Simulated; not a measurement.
# The (100) face of CsCl-type CaCd (slab Ca2Cd3): surface electronic structure, part 2 of 4

Wanted: the bands by layer, the work function or ionisation potential, and valence spectra of the (100) face of CsCl-type CaCd (slab Ca2Cd3).

DFT, PBEsol, plane-wave PAW, default files, scalar-relativistic (the session's first sound run).

So far, work function, upper face (eV): step 2 (relaxation) 3.83.

## 3. Layer-resolved bands, DOS and potential (continued)

A(k,E), total over k along the path and E. Zero: Fermi level.

Ten even steps from '_' (0.02 eV⁻¹) to '@' (5.20 eV⁻¹), each cell a mean:
```
----++######**++##@@%%++++++**##%%##**==------======++==----
......--**********++**%%@@%%####**######********####==......
..::--======--==++**==------====----==++**####**++==**==::..
========--==++****============----::::------------....--====
..::::::--++++====--::::::::----====::............::..::::..
==++==++++==++==--::::......::--====--..::::::::::--==--====
@@##**++****--..__..............::::--==::::::::::--==##%%@@
**++++==::..::::..______________..----::::::::::::------==**
::--....______..::::..______..::::..::::::::::::::..::----::
....::..__________....::::::....____..............::--::....
::::..::..____________________________........::----::..::::
..::::::::..__________________________..--====----::::::::..
::::::::::::::..____________________::::--------::::::::::::
____..::::::..::::..__________..::::..::::::::::::::::..____
________::..::......::::::::::......::::::::::....__________
__________::..::::..__________..::::....____________________
____________..::..::::::::::::::..::..______________________
______________..::..............::..________________________
__________________..::::::::::..____________________________
________________________..__________________________________
____________________________________________________________
____________________________________________________________
```
Columns: k along the path (Å⁻¹) from 0 to 2.82; rows upwards: E (eV) from -7.7 to 3.18.

A(k,E), top over k along the path and E. Zero: Fermi level.

Values in eV⁻¹, 12 rows by 16 columns, each cell a mean:
```
0.46 0.83 1.29 1.26 1.47 1.50 1.31 1.36 1.53 1.51 1.18 1.04 1.15 1.24 0.73 0.46
0.49 0.74 0.88 1.00 1.06 0.89 0.76 0.77 0.74 0.66 1.09 1.32 1.16 0.80 0.85 0.49
0.57 0.64 0.91 1.06 0.87 0.61 0.52 0.58 0.81 0.74 0.34 0.29 0.31 0.43 0.45 0.57
1.71 1.25 0.89 0.57 0.26 0.35 0.38 0.37 0.37 0.66 0.66 0.50 0.53 0.69 1.21 1.70
0.44 0.35 0.16 0.20 0.33 0.25 0.16 0.20 0.33 0.40 0.47 0.45 0.51 0.52 0.43 0.43
0.37 0.36 0.16 0.06 0.07 0.18 0.28 0.23 0.10 0.08 0.25 0.29 0.31 0.44 0.40 0.37
0.39 0.47 0.44 0.23 0.07 0.05 0.05 0.05 0.06 0.14 0.41 0.66 0.66 0.56 0.48 0.38
0.08 0.20 0.40 0.44 0.33 0.28 0.24 0.26 0.31 0.42 0.51 0.48 0.39 0.27 0.17 0.08
0.02 0.03 0.13 0.33 0.43 0.31 0.23 0.26 0.40 0.39 0.20 0.08 0.06 0.04 0.03 0.02
0.01 0.01 0.02 0.10 0.25 0.34 0.40 0.37 0.28 0.16 0.03 0.02 0.02 0.02 0.01 0.01
0.01 0.01 0.01 0.02 0.05 0.14 0.21 0.18 0.07 0.02 0.01 0.01 0.01 0.01 0.01 0.01
0.01 0.01 0.01 0.01 0.01 0.02 0.03 0.02 0.02 0.01 0.01 0.01 0.01 0.01 0.01 0.01
```
Columns: k along the path (Å⁻¹) from 0 to 2.82; rows upwards: E (eV) from -7.7 to 3.18.

A(k,E), middle over k along the path and E. Zero: Fermi level.

Ten even steps from '_' (0.01 eV⁻¹) to '@' (1.85 eV⁻¹), each cell a mean:
```
..::--++++++------====----------==----::....::::----==--::..
__....--++++====----++##%%##**++======--------::----::....__
::------::::..::==**++--::--==--::::::------====----====--::
==--::::....::====--::::::::::::::....::::::::::::....::--==
......__....::----::........::::::::..__________..::........
........::--**++::......__....::--......::::::::::::==::....
------++%%%%--..________________::::::--::::::::::::::====--
@@%%%%**--......________________..==::................::**@@
====::..________....__________......::____________..--++**==
....::..____________..........______..::________..--==--....
......::..____________________________::::..::--==--::......
......__....__________________________..--====--::..........
::::::..__....______________________..::..............::::::
____..--..____......__________........__......::----::..____
______..::..______....::::::....______..------::..__________
__________::..______________________::::..__________________
____________::::__________________::::______________________
______________..--::__________..--..________________________
__________________::----::----::____________________________
______________________......________________________________
____________________________________________________________
____________________________________________________________
```
Columns: k along the path (Å⁻¹) from 0 to 2.82; rows upwards: E (eV) from -7.7 to 3.18.

Peaks of A(k,E) at the labelled points: for each region the eleven nearest the zero at most, each over 6 % of that point's highest, and the highest may be left out; weight and spread sum the levels within three half widths or 0.3 eV, so near peaks share levels. Peaks of the spectral function, the first 40 of 60 rows:

```
point  weight on  E (eV)  A (1/eV)  weight near the peak  rms spread of levels (eV)
    M      total   -2.86     1.774                     1                          0
    M      total   -2.12     1.839                     1                          0
    M      total   -0.62     3.967                     3                      0.206
    M      total    0.12     7.123                     5                      0.129
    M      total    1.48      2.65                     2                      0.115
    M        top   -2.86     0.521                 0.282                          0
    M        top   -2.12     0.786                 0.449                          0
    M        top    0.12     3.304                 2.283                      0.115
    M        top    1.42     0.915                 0.617                      0.108
    M     middle   -2.86     0.731                 0.435                          0
    M     middle   -2.12     0.267                 0.101                          0
    M     middle   -0.64     2.724                 1.963                      0.163
    M     middle    1.62     1.124                 0.766                      0.095
    Γ      total   -6.14     1.684                     1                          0
    Γ      total    -5.2     1.719                     1                          0
    Γ      total      -4     1.676                     1                          0
    Γ      total    -1.5      1.67                     1                          0
    Γ      total     0.2     1.774                     1                          0
    Γ      total     1.4     3.237                     2                      0.059
    Γ      total    2.48     6.181                     4                      0.065
    Γ        top   -6.14     0.428                 0.243                          0
    Γ        top    -5.2     0.787                 0.471                          0
    Γ        top      -4     0.573                 0.339                          0
    Γ        top    -1.5     0.632                 0.379                          0
    Γ        top     0.2     0.721                  0.41                          0
    Γ        top     1.4     1.313                 0.826                      0.059
    Γ        top    2.48     1.993                 1.285                      0.067
    Γ     middle   -6.14     0.827                 0.513                          0
    Γ     middle    -5.2     0.144                 0.058                          0
    Γ     middle      -4     0.528                 0.322                          0
    Γ     middle    -1.5       0.4                  0.24                          0
    Γ     middle     0.2     0.322                 0.176                          0
    Γ     middle     1.4     0.594                 0.346                      0.059
    Γ     middle    2.46     2.017                 1.308                      0.056
    X      total    -3.9      1.83                     1                          0
    X      total   -3.24     2.074                     2                      0.252
    X      total   -2.72     2.374                     3                       0.34
    X      total   -2.44     2.275                     2                      0.161
    X      total   -1.26      1.82                     1                          0
    X      total    -0.3     1.893                     1                          0
```

The DOS has structure finer than the step of the table below, so its rows give means over 1 eV, whole bins alone (the curve runs from -24.5 to 2.92 eV). Peaks (eV: height): total -22.5: 39.8, -8.7: 82.8; Cd 4d -8.7: 82.5; Cd 5s -3.7: 2.22, -3.4: 2.19, -3.0: 2.05, 2.1: 0.376; Cd 5p* 0.1: 2.83, 1.2: 2.10, 2.1: 4.76, 2.8: 5.23; Ca 4s -5.1: 0.582, -4.3: 0.546, -1.3: 0.873, -0.5: 1.08.

* holds the states left over by the projection beside any projected weight of its own, shared among the starred shells. DOS against E, zero at the Fermi level; means over each step; 7 of 8 lines; values in states/eV/cell:

| E (eV) | total | Cd 4d | Cd 5s | Cd 5p* | Ca 4s | Ca 3d* | Ca 4p |
| --- | --- | --- | --- | --- | --- | --- | --- |
| -23 | 4.02 | 0.00209 | 0.0117 | 3.0e-5 | 0.00392 | 0 | 0 |
| -22 | 7.98 | 0.00412 | 0.0156 | 5.2e-5 | 0.00740 | 0 | 0 |
| -21 | 0 | 0 | 0 | 0 | 0 | 0 | 0 |
| -20 | 0 | 0 | 0 | 0 | 0 | 0 | 0 |
| -19 | 0 | 0 | 0 | 0 | 0 | 0 | 0 |
| -18 | 0 | 0 | 0 | 0 | 0 | 0 | 0 |
| -17 | 0 | 0 | 0 | 0 | 0 | 0 | 0 |
| -16 | 0 | 0 | 0 | 0 | 0 | 0 | 0 |
| -15 | 0 | 0 | 0 | 0 | 0 | 0 | 0 |
| -14 | 0 | 0 | 0 | 0 | 0 | 0 | 0 |
| -13 | 0 | 0 | 0 | 0 | 0 | 0 | 0 |
| -12 | 0 | 0 | 0 | 0 | 0 | 0 | 0 |
| -11 | 0 | 0 | 0 | 0 | 0 | 0 | 0 |
| -10 | 0 | 0 | 0 | 0 | 0 | 0 | 0 |
| -9 | 24.8 | 24.7 | 0.0232 | 0.0145 | 0.0364 | 0.00960 | 0.00602 |
| -8 | 5.19 | 5.18 | 0.00635 | 0.00248 | 0.00237 | 0.00164 | 9.3e-4 |
| -7 | 0 | 0 | 1.7e-5 | 0 | 2.0e-5 | 0 | 5.6e-8 |
| -6 | 0.369 | 9.7e-4 | 0.180 | 0.00209 | 0.182 | 0.00118 | 0.00193 |
| -5 | 0.970 | 0.00558 | 0.553 | 0.00949 | 0.388 | 0.00540 | 0.00813 |
| -4 | 1.94 | 0.0172 | 1.52 | 0.0383 | 0.327 | 0.0245 | 0.0176 |
| -3 | 2.05 | 0.0126 | 1.76 | 0.109 | 0.0924 | 0.0720 | 0.00729 |
| -2 | 1.02 | 0.00484 | 0.507 | 0.111 | 0.328 | 0.0727 | 0.00110 |
| -1 | 1.86 | 0.0113 | 0.331 | 0.432 | 0.797 | 0.286 | 0.00170 |
| 0 | 4.19 | 0.0110 | 0.258 | 2.04 | 0.511 | 1.36 | 0.00108 |
| 1 | 3.22 | 0.00610 | 0.160 | 1.75 | 0.138 | 1.17 | 2.9e-4 |
| 2 | 5.57 | 0.00775 | 0.239 | 3.01 | 0.299 | 2.01 | 3.0e-4 |

Simulated valence spectra by photon energy, shown to 13 eV, since a deeper line would dwarf them at some energies; the 100 % can be that line's tail at the edge; this run's widths, added to any smearing of the DOS itself: Gaussian 0.35 eV, Lorentzian 0.1 eV plus 0.03 an eV of depth. Table of intensity by binding energy, zero at the Fermi level; values in % of the maximum within 13 eV:

| binding energy (eV) | 21.2 eV | 150 eV | 600 eV | 1486.7 eV | 5950 eV |
| --- | --- | --- | --- | --- | --- |
| -1.0 | 0.229 | 0.627 | 0.0702 | 0.0727 | 0.126 |
| -0.5 | 0.668 | 1.45 | 0.0887 | 0.0952 | 0.206 |
| 0.0 | 11.0 | 20.0 | 0.338 | 0.413 | 1.55 |
| 0.5 | 12.6 | 26.1 | 0.557 | 0.733 | 3.10 |
| 1.0 | 5.30 | 13.7 | 0.428 | 0.574 | 2.47 |
| 1.5 | 2.92 | 9.65 | 0.394 | 0.538 | 2.42 |
| 2.0 | 1.67 | 7.38 | 0.372 | 0.521 | 2.52 |
| 2.5 | 1.74 | 11.0 | 0.564 | 0.844 | 4.70 |
| 3.0 | 1.68 | 14.9 | 0.794 | 1.23 | 7.17 |
| 3.5 | 1.41 | 15.8 | 0.907 | 1.39 | 7.97 |
| 4.0 | 1.08 | 12.4 | 0.818 | 1.20 | 6.32 |
| 4.5 | 0.933 | 8.56 | 0.684 | 0.921 | 4.09 |
| 5.0 | 0.927 | 7.05 | 0.694 | 0.874 | 3.27 |
| 5.5 | 0.858 | 4.48 | 0.709 | 0.811 | 2.16 |
| 6.0 | 0.973 | 3.37 | 0.872 | 0.934 | 1.76 |
| 6.5 | 1.22 | 2.13 | 1.20 | 1.22 | 1.44 |
| 7.0 | 2.04 | 2.63 | 2.04 | 2.04 | 2.13 |
| 7.5 | 4.35 | 4.86 | 4.36 | 4.38 | 4.43 |
| 8.0 | 16.5 | 16.7 | 16.6 | 16.6 | 16.7 |
| 8.5 | 86.2 | 85.7 | 86.3 | 86.5 | 86.6 |
| 9.0 | 50.8 | 51.6 | 50.7 | 50.5 | 50.5 |
| 9.5 | 8.58 | 9.22 | 8.57 | 8.55 | 8.56 |
| 10.0 | 3.08 | 3.74 | 3.09 | 3.08 | 3.09 |
| 10.5 | 1.59 | 2.30 | 1.61 | 1.60 | 1.61 |
| 11.0 | 0.978 | 1.74 | 0.995 | 0.989 | 1.000 |
| 11.5 | - | 1.49 | 0.682 | 0.676 | 0.684 |
| 12.0 | - | 1.38 | 0.501 | 0.494 | 0.501 |
| 12.5 | - | 1.36 | 0.387 | 0.380 | 0.386 |

Maxima picked by a test of local sharpness, so broad peaks and shoulders can be missing; peaks within 0.45 eV of a curve's cut are left out. Valence peaks, by row:

| photon energy (eV) | binding energy (eV) | height (% of the maximum within 13 eV) | main shell | its share (%) |
| --- | --- | --- | --- | --- |
| 21.2 | 8.65 | 100 | Cd 4d | 99.73 |
| 21.2 | 0.25 | 15.81 | Ca 3d* | 83.27 |
| 150 | 22.45 | 549.3 | Ca 3p | 99.96 |
| 150 | 8.65 | 100 | Cd 4d | 98.61 |
| 150 | 3.4 | 15.94 | Cd 5s | 80.76 |
| 150 | 0.25 | 29.97 | Ca 3d* | 78.83 |
| 600 | 22.45 | 15.92 | Ca 3p | 99.69 |
| 600 | 8.65 | 100 | Cd 4d | 99.96 |
| 1487 | 22.45 | 11.45 | Ca 3p | 99.53 |
| 1487 | 8.65 | 100 | Cd 4d | 99.95 |
| 5950 | 22.45 | 10.74 | Ca 3p | 98.81 |
| 5950 | 8.65 | 100 | Cd 4d | 99.77 |
| 5950 | 3.45 | 7.989 | Cd 5s | 93.6 |

The planar mean, electrostatic potential oscillates, so the rows of the table below give means over windows of 1.92 Å about each position, cut where the curve ends. Its maxima inside the range that stand out by 2 % of the span (Å: eV): 9.0: -2.67, 10.9: -1.82, 12.7: -1.82, 14.6: -2.67. Its minima: 8.1: -4.59, 9.9: -8.27, 11.8: -4.52, 13.7: -8.27, 15.5: -4.59.

From the Fermi level. Table of planar mean, electrostatic potential by z; means over each step:

z (Å), planar mean, electrostatic potential (eV) and a bar from the least value:
```
     0.96       3.77 ##############################
     2.88       3.77 ##############################
     4.80       3.75 ##############################
     6.72       1.98 ########################
     8.64      -3.98 ####
    10.56      -4.68 #
    12.48      -3.65 #####
    14.40      -5.10 
    16.32      -0.32 ################
    18.24       3.69 ##############################
    20.16       3.76 ##############################
    22.08       3.77 ##############################
```

Window up to 2.9 eV. Shell moments, by row:

| element | shell | occupied states an atom | centre of occupied part (eV) | rms width of occupied part (eV) | centre up to the window's top (eV) | rms width up to the window's top (eV) |
| --- | --- | --- | --- | --- | --- | --- |
| Cd | 5s | 1.684 | -3.44 | 1.898 | -2.924 | 2.363 |
| Cd | 5p* | 0.504 | -0.9471 | 1.322 | 1.335 | 1.393 |
| Cd | 4d | 9.987 | -8.638 | 0.3632 | -8.631 | 0.4554 |
| Ca | 4s | 1.256 | -2.666 | 2.442 | -1.817 | 2.758 |
| Ca | 3p | 5.976 | -22.44 | 0.1128 | -22.44 | 0.1128 |
| Ca | 3d* | 0.5012 | -0.9358 | 1.302 | 1.339 | 1.385 |

Table of broadened DOS, unweighted empty DOS by E, zero at the Fermi level; read off at these points:

```
E (eV)  broadened DOS, unweighted empty DOS (states/eV/cell)
 -0.93                                                5.9e-5
 -0.72                                               0.00234
 -0.62                                                0.0109
 -0.42                                                 0.134
 -0.33                                                 0.353
 -0.12                                                  1.44
 -0.03                                                  2.28
  0.17                                                  3.76
  0.28                                                  4.11
  0.38                                                  4.19
  0.47                                                  4.08
  0.57                                                  3.85
  0.78                                                  3.21
  0.88                                                  2.96
  1.07                                                  2.93
  1.18                                                  3.08
  1.38                                                  3.28
  1.48                                                  3.32
  1.68                                                  3.62
  1.77                                                  4.08
  1.98                                                  5.62
  2.08                                                  6.42
  2.27                                                  7.30
```

Recipe: projected DOS times atomic cross section and asymmetry factor (linear light, 0° from the polarisation), occupied states only, Fermi edge at 300 K, a Lorentzian width of 0.1 eV growing by 0.03 eV per eV of binding energy, and a resolution of 0.35 eV. Each atom is damped by exp[−depth/(λ cos θ)], θ = 45° from the normal, λ from the universal curve. Curves are cut 10 eV under the photon energy, above any shell that the free atom's threshold puts out of reach, or at the lower edge of the window: 11.2 eV at 21.2 eV, 24.5 eV at 150 eV, 24.5 eV at 600 eV, 24.5 eV at 1486.7 eV and 24.5 eV at 5950 eV. A star in tables and legends marks shells that hold the states left over by the projection (4.8 % of the filled ones), a stand-in for orbitals that the files don't project on. Matrix elements of the solid and inelastic losses aren't modelled, nor non-dipole terms, which matter above 3 keV.

How the area divides among the shells (%):

```csv
shell,21.2 eV,150 eV,600 eV,1486.7 eV,5950 eV
Cd 5s,0.2,3.7,1.4,2.6,15.4
Cd 5p*,2.1,0.1,0.1,0.2,0.8
Cd 4d,81.6,9.6,78.9,82.3,70.3
Ca 4s,1.9,1.4,0.4,0.6,2.0
Ca 3p,0.0,82.2,19.1,14.3,11.4
Ca 3d*,14.1,3.0,0.1,0.0,0.0
```

Cross sections used, in Mb an electron:

```
 shell  21.2 eV  150 eV  600 eV  1486.7 eV  5950 eV
 Cd 5s   0.0084   0.012  0.0017     3.6e-4   2.6e-5
Cd 5p*     0.15  0.0027  5.8e-4     1.2e-4   5.6e-6
 Cd 4d     0.96   0.037   0.022     0.0026   3.2e-5
 Ca 4s    0.084   0.010  9.9e-4     1.7e-4   6.9e-6
 Ca 3p        -    0.16   0.012     0.0011   1.5e-5
Ca 3d*      3.3   0.075  9.2e-4     3.2e-5   9.2e-8
```

Regions along c: top from 13.2 to 19.5 Å, middle from 10.4 to 13.2 Å.

States with weight above 0.08 nearest the zero at M of the zone, within the window kept, -6.1 to 3.2 eV (levels that the program groups as degenerate share a row):

| E (eV) | weight, total | weight, top | weight, middle |
| --- | --- | --- | --- |
| -2.86 | 1.00 | 0.28 | 0.43 |
| -2.11 | 1.00 | 0.45 | 0.10 |
| -0.64 | 2.00 | 0.18 | 1.63 |
| -0.20 | 1.00 | 0.34 | 0.33 |
| 0.12 | 2.00 | 0.97 | 0.05 |
| 0.12 | 2.00 | 0.97 | 0.05 |
| 1.40 | 1.00 | 0.42 | 0.17 |
| 1.63 | 1.00 | 0.20 | 0.60 |
| 3.15 | 1.00 | 0.44 | 0.11 |

States with weight above 0.08 nearest the zero at Γ of the zone, within the window kept, -6.1 to 3.2 eV (levels that the program groups as degenerate share a row):

| E (eV) | weight, total | weight, top | weight, middle |
| --- | --- | --- | --- |
| -6.15 | 1.00 | 0.24 | 0.51 |
| -5.20 | 1.00 | 0.47 | 0.06 |
| -4.00 | 1.00 | 0.34 | 0.32 |
| -1.50 | 1.00 | 0.38 | 0.24 |
| 0.20 | 1.00 | 0.41 | 0.18 |
| 1.34 | 1.00 | 0.40 | 0.20 |
| 1.46 | 1.00 | 0.42 | 0.15 |
| 2.44 | 2.00 | 0.52 | 0.96 |
| 2.48 | 1.00 | 0.39 | 0.15 |
| 2.60 | 1.00 | 0.37 | 0.20 |

States with weight above 0.08 nearest the zero at X of the zone, within the window kept, -6.1 to 3.2 eV (levels that the program groups as degenerate share a row):

| E (eV) | weight, total | weight, top | weight, middle |
| --- | --- | --- | --- |
| -2.74 | 1.00 | 0.36 | 0.27 |
| -2.41 | 1.00 | 0.22 | 0.56 |
| -1.26 | 1.00 | 0.48 | 0.05 |
| -0.30 | 1.00 | 0.35 | 0.30 |
| 0.38 | 1.00 | 0.31 | 0.39 |
| 1.74 | 1.00 | 0.41 | 0.18 |
| 1.77 | 1.00 | 0.36 | 0.27 |
| 1.99 | 1.00 | 0.47 | 0.06 |
| 2.31 | 1.00 | 0.39 | 0.23 |
| 2.48 | 1.00 | 0.40 | 0.19 |

The largest force component on a free atom is 0.113 eV/Å, so the geometry isn't quite at rest for these settings. The work function differs by 0.06 eV from that of the relaxation's coarser mesh, a measure of the mesh error. At the Fermi level the DOS is 5.02 states/eV a cell.

Measured cost: 12 s on 4 threads of Arm Neoverse V2, shared host (SCF, states at listed k-points, fields at the nuclei and DOS, PBEsol, Ca2Cd3, 5 atoms, k-mesh 10×10×1, cutoff 420 eV).

(Part 2 of 4 ends here.)

[Logs are printed without paths, hosts, clocks, repeated set-up lines and the standing remarks that a program may print on its own settings, such as how far it seeks lower states.]

[Hosts, paths, dates, database ids (printed as entryN), source tags and the programs' standing remarks are cut or masked in the printed files.]

[Maps of the electrostatic potential energy from the program leave out the sawtooth potential of an applied field or a dipole correction, so their vacuum need not be flat; work functions include it.]
